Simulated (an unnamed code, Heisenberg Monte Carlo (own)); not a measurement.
# LiMnO2: the spin model worked by hand

Task: from a short table of exchange couplings for LiMnO2, derive the molecular field and what follows from it.

Method: LDA with U = 5.2 eV on Mn d; plane-wave spin-polarised DFT, collinear, default PAW files, exchange couplings from one run's states, in the unnamed code.

In doubt: couplings from runs with rigid moments are approximate, which bears on exchange couplings and what follows from them.

### 1. The structure

It takes space group I4_1md (No. 109, tetragonal). Conventional cell: a = 4.086 Å, b = 4.086 Å, c = 8.448 Å, α = 90.00°, β = 90.00°, γ = 90.00°. Nearest to Li lie 6 O at 2.05 to 2.27 Å. Nearest to Mn lie 6 O at 1.96 to 2.05 Å. O has 3 Mn at 1.96 to 2.05 Å and 3 Li at 2.05 to 2.27 Å nearest. O has 3 Mn at 1.97 to 2.05 Å and 3 Li at 2.05 to 2.25 Å nearest. Farther neighbours and most contacts between anions are not listed.

Structure file:

```cif
data_structure
_symmetry_space_group_name_H-M 'I4_1md'
_symmetry_Int_Tables_number 109
_cell_length_a 4.0855
_cell_length_b 4.0855
_cell_length_c 8.4481
_cell_angle_alpha 90.000
_cell_angle_beta 90.000
_cell_angle_gamma 90.000
_cell_volume 141.01
loop_
_atom_site_label
_atom_site_type_symbol
_atom_site_symmetry_multiplicity
_atom_site_Wyckoff_symbol
_atom_site_fract_x
_atom_site_fract_y
_atom_site_fract_z
_atom_site_occupancy
Li1 Li 4 a 0.50000 0.00000 0.00084 1
Mn1 Mn 4 a 0.00000 0.50000 0.00012 1
O1 O 4 a 0.00000 0.00000 0.98272 1
O2 O 4 a 0.50000 0.50000 0.01737 1
```

### 2. The couplings

input.yaml reads:

```yaml
crystal:
  lattice:
    - [-2.0427649393, 2.0427649393, 4.2240672666]
    - [2.0427649393, -2.0427649393, 4.2240672666]
    - [2.0427649393, 2.0427649393, -4.2240672666]
  atoms:
    - { symbol: Li, position: [0.25084443, 0.75084444, 0.5] }
    - { symbol: Li, position: [0.50084443, 0.50084443, 0.0] }
    - { symbol: Mn, position: [0.7501228, 0.2501228, 0.5], spin: 3.6 }
    - { symbol: Mn, position: [0.0001228, 0.0001228, 0.0], spin: 3.6 }
    - { symbol: O, position: [0.23271504, 0.23271504, 0.0] }
    - { symbol: O, position: [0.76736596, 0.76736596, 0.0] }
    - { symbol: O, position: [0.51736595, 0.01736595, 0.5] }
    - { symbol: O, position: [0.98271504, 0.48271504, 0.5] }
magnetization:
  spin_polarized: true
kpoints:
  mp_grid: { grid: [10, 10, 10] }
  band_path:
    path:
      - [0.0, 0.0, 0.0]
      - [0.0, 0.0, 0.5]
      - [0.25, 0.25, 0.25]
      - [0.0, 0.5, 0.0]
      - [0.0, 0.0, 0.0]
      - [0.5, 0.5, -0.5]
      - [0.308467584, 0.691532416, -0.308467584]
    npoints: 11
hamiltonian:
  xc: lda
  hubbard:
    sites: [{ species: Mn, l: d, u_eff: 5.2, starting_ns: occupation_matrices }]
    projectors: ortho-atomic
scf:
  occupations: { method: fermi_dirac, width: 0.1 }
  lower_state_search: "off"
output:
  write_bands: true
  eigenstates:
    nscf_kmesh: { grid: [10, 10, 10] }
    top_band: c45
    exchange_couplings: { magnetic: [{ species: Mn }] }
checkpoint:
  read: ground.run
```

Launch:

```console
> dft run input.yaml --threads 4 --pin off --max-ram 8192MiB --backend cpu --events-out ev --progress --plain --runs-dir out
```

Numbers of over 12 decimals in the logs are rounded to 6 here.

What it wrote:

```text
[...]
k-point 0 ↑: bands = [... 26 lower, 6.4148, 6.4778, 6.4778, 6.8578, 6.8578, 8.0387, 8.0387, 8.1703, ... 8 higher]
  k-point 1 ↑: bands = [... 26 lower, 6.3230, 6.8548, 6.9543, 6.9837, 7.3115, 7.7480, 8.3074, 8.4384, ... 8 higher]
  k-point 2 ↑: bands = [... 26 lower, 6.1275, 7.1145, 7.2928, 7.3726, 7.5381, 7.7776, 8.9046, 9.3295, ... 8 higher]
  k-point 101 ↓: bands = [... 26 lower, 12.5773, 12.5773, 12.9413, 12.9413, 13.4804, 13.4804, 13.6625, 13.6625, ... 8 higher]
Occupation matrices written to <dir>
[key lines of the parts left out:]
SCF converged after 13 iterations
Magnetization: 8.0000 μB (34.0000 up, 26.0000 down)
Free energy (F): -10306.644442 eV
Fermi energy:    9.973510 eV
```

The job ended after 16 min (4 threads of Arm Neoverse V1, shared host; peak memory 2.2 GiB).

This run about the ferromagnetic state, at constrained moments, gave the couplings below. The convention is E = −Σ J_ij e_i·e_j over ordered pairs of unit vectors, so every pair counts twice and J > 0 favours parallel moments. The Mn atoms that carry the moments see the same couplings, so one of them stands for all; s is +1 for neighbours whose moment is parallel in this state and −1 for opposed ones.

```
distance (Å)  neighbours z   s  J (meV)
        2.94             4  +1     1.19
        4.09             4  +1       26
        5.03             8  +1    0.189
```

Shells beyond 5.03 Å are left out: from this cut on the running sum stays, over the next shells, within 2.5 % of the sum out to 11.6 Å, so closeness to the program's value is partly built in; the exercise shows the formula.

### 3. The molecular field

In mean field each spin sees h = 2 J₀ m along its own direction, with J₀ = Σ z s J (the 2 comes from counting each pair twice). For classical unit spins m = coth x − 1/x with x = h/k_BT, which is x/3 for small x, so order sets in at k_BT = 2 J₀/3.

| distance (Å) | z × s × J | term (meV) | running J₀ (meV) | 2 J₀/3k_B (K) |
| --- | --- | --- | --- | --- |
| 2.94 | 4 × (+1) × (1.19) | 4.76 | 4.76 | 36.8 |
| 4.09 | 4 × (+1) × (26) | 104 | 109 | 841 |
| 5.03 | 8 × (+1) × (0.189) | 1.51 | 110 | 853 |

With k_B = 0.08617 meV/K: T = 2 × 110.3 / (3 × 0.08617) = 853 K. The program, summing all shells, gives 867 K.

### 4. Energies of other orders

The energy of a collinear order is −Σ z s J a spin, with the signs s of that order. Summed by program over every pair out to 11.6 Å, against the free energies of self-consistent runs at a smearing of 0.1 eV (meV a magnetic atom, above «ferro ++»; q in fractions of the reciprocal vectors of the smallest cell):

| typed order | from the couplings | self-consistent | largest moment (μB) |
| --- | --- | --- | --- |
| antiferro q=(1/2,1/2,1/2) +−+− | 11.1 | 10.5 | 3.54 |
| antiferro +− | 15.5 | 17.1 | 3.53 |
| antiferro q=(0,1/2,0) +−−+ | 115 | 151 | 3.46 |
| antiferro q=(0,1/2,0) +−+− | 112 | 166 | 3.48 |
| antiferro q=(0,0,1/2) +−+− | 218 | 219 | 3.40 |

### 5. Results

| Item | Value |
| --- | --- |
| J₀ from the table | 110 meV |
| mean-field temperature by hand | 853 K |
| mean-field temperature of the program | 867 K |

The table gives J₀ = 110 meV and a mean-field temperature of 853 K, 1.6 % from the program's value. Summed by distance, the neighbours at 4.09 Å support the order most, with 104 meV. The couplings miss the energies of the other orders by up to 33 %; leaving out the last 1 Å of pairs moves the sums by up to 0.0525 meV. Fluctuations lower the estimate: 520 K by Tyablikov, 491 K by Monte Carlo (own code), smoothed heat-capacity peak and 531 K by its susceptibility peak, against 867 K in mean field.

To bear in mind: In sibling runs with other settings (the kind of rotation and strain; 7 of 7 at rigid moments) the mean-field temperature, where this order stays the lowest by its couplings, runs from 777 to 1010 K. This exercise is set only for crystals whose listed pairs give the program's mean-field value within 4 %, so that agreement is no test of the method. Temperatures are for classical spins of fixed length. The cell is a computed entry of a database, at its computed volume; whether it is the phase that this substance takes at low temperature was not checked, so the results belong to this structure alone. The program's own search for lower states was off in the run that this rests on. This state has no gap, for one spin at least. Whether the real crystal is a metal was not checked: correlation or a distortion that this level or cell lacks can open a gap in such compounds, and a U can create order in a metal.

[Logs and program files are shortened in this print: banners, set-up blocks, solver, clock and traceback lines can be left out without a mark of their own.]

[Logs are printed without paths, hosts, clocks, repeated set-up lines and the standing remarks that a program may print on its own settings, such as how far it seeks lower states.]

[Hosts, paths, dates, database ids (printed as entryN), source tags and the programs' standing remarks are cut or masked in the printed files.]

[Where a cell is said to come from a database of computed structures, the database is the Materials Project.]
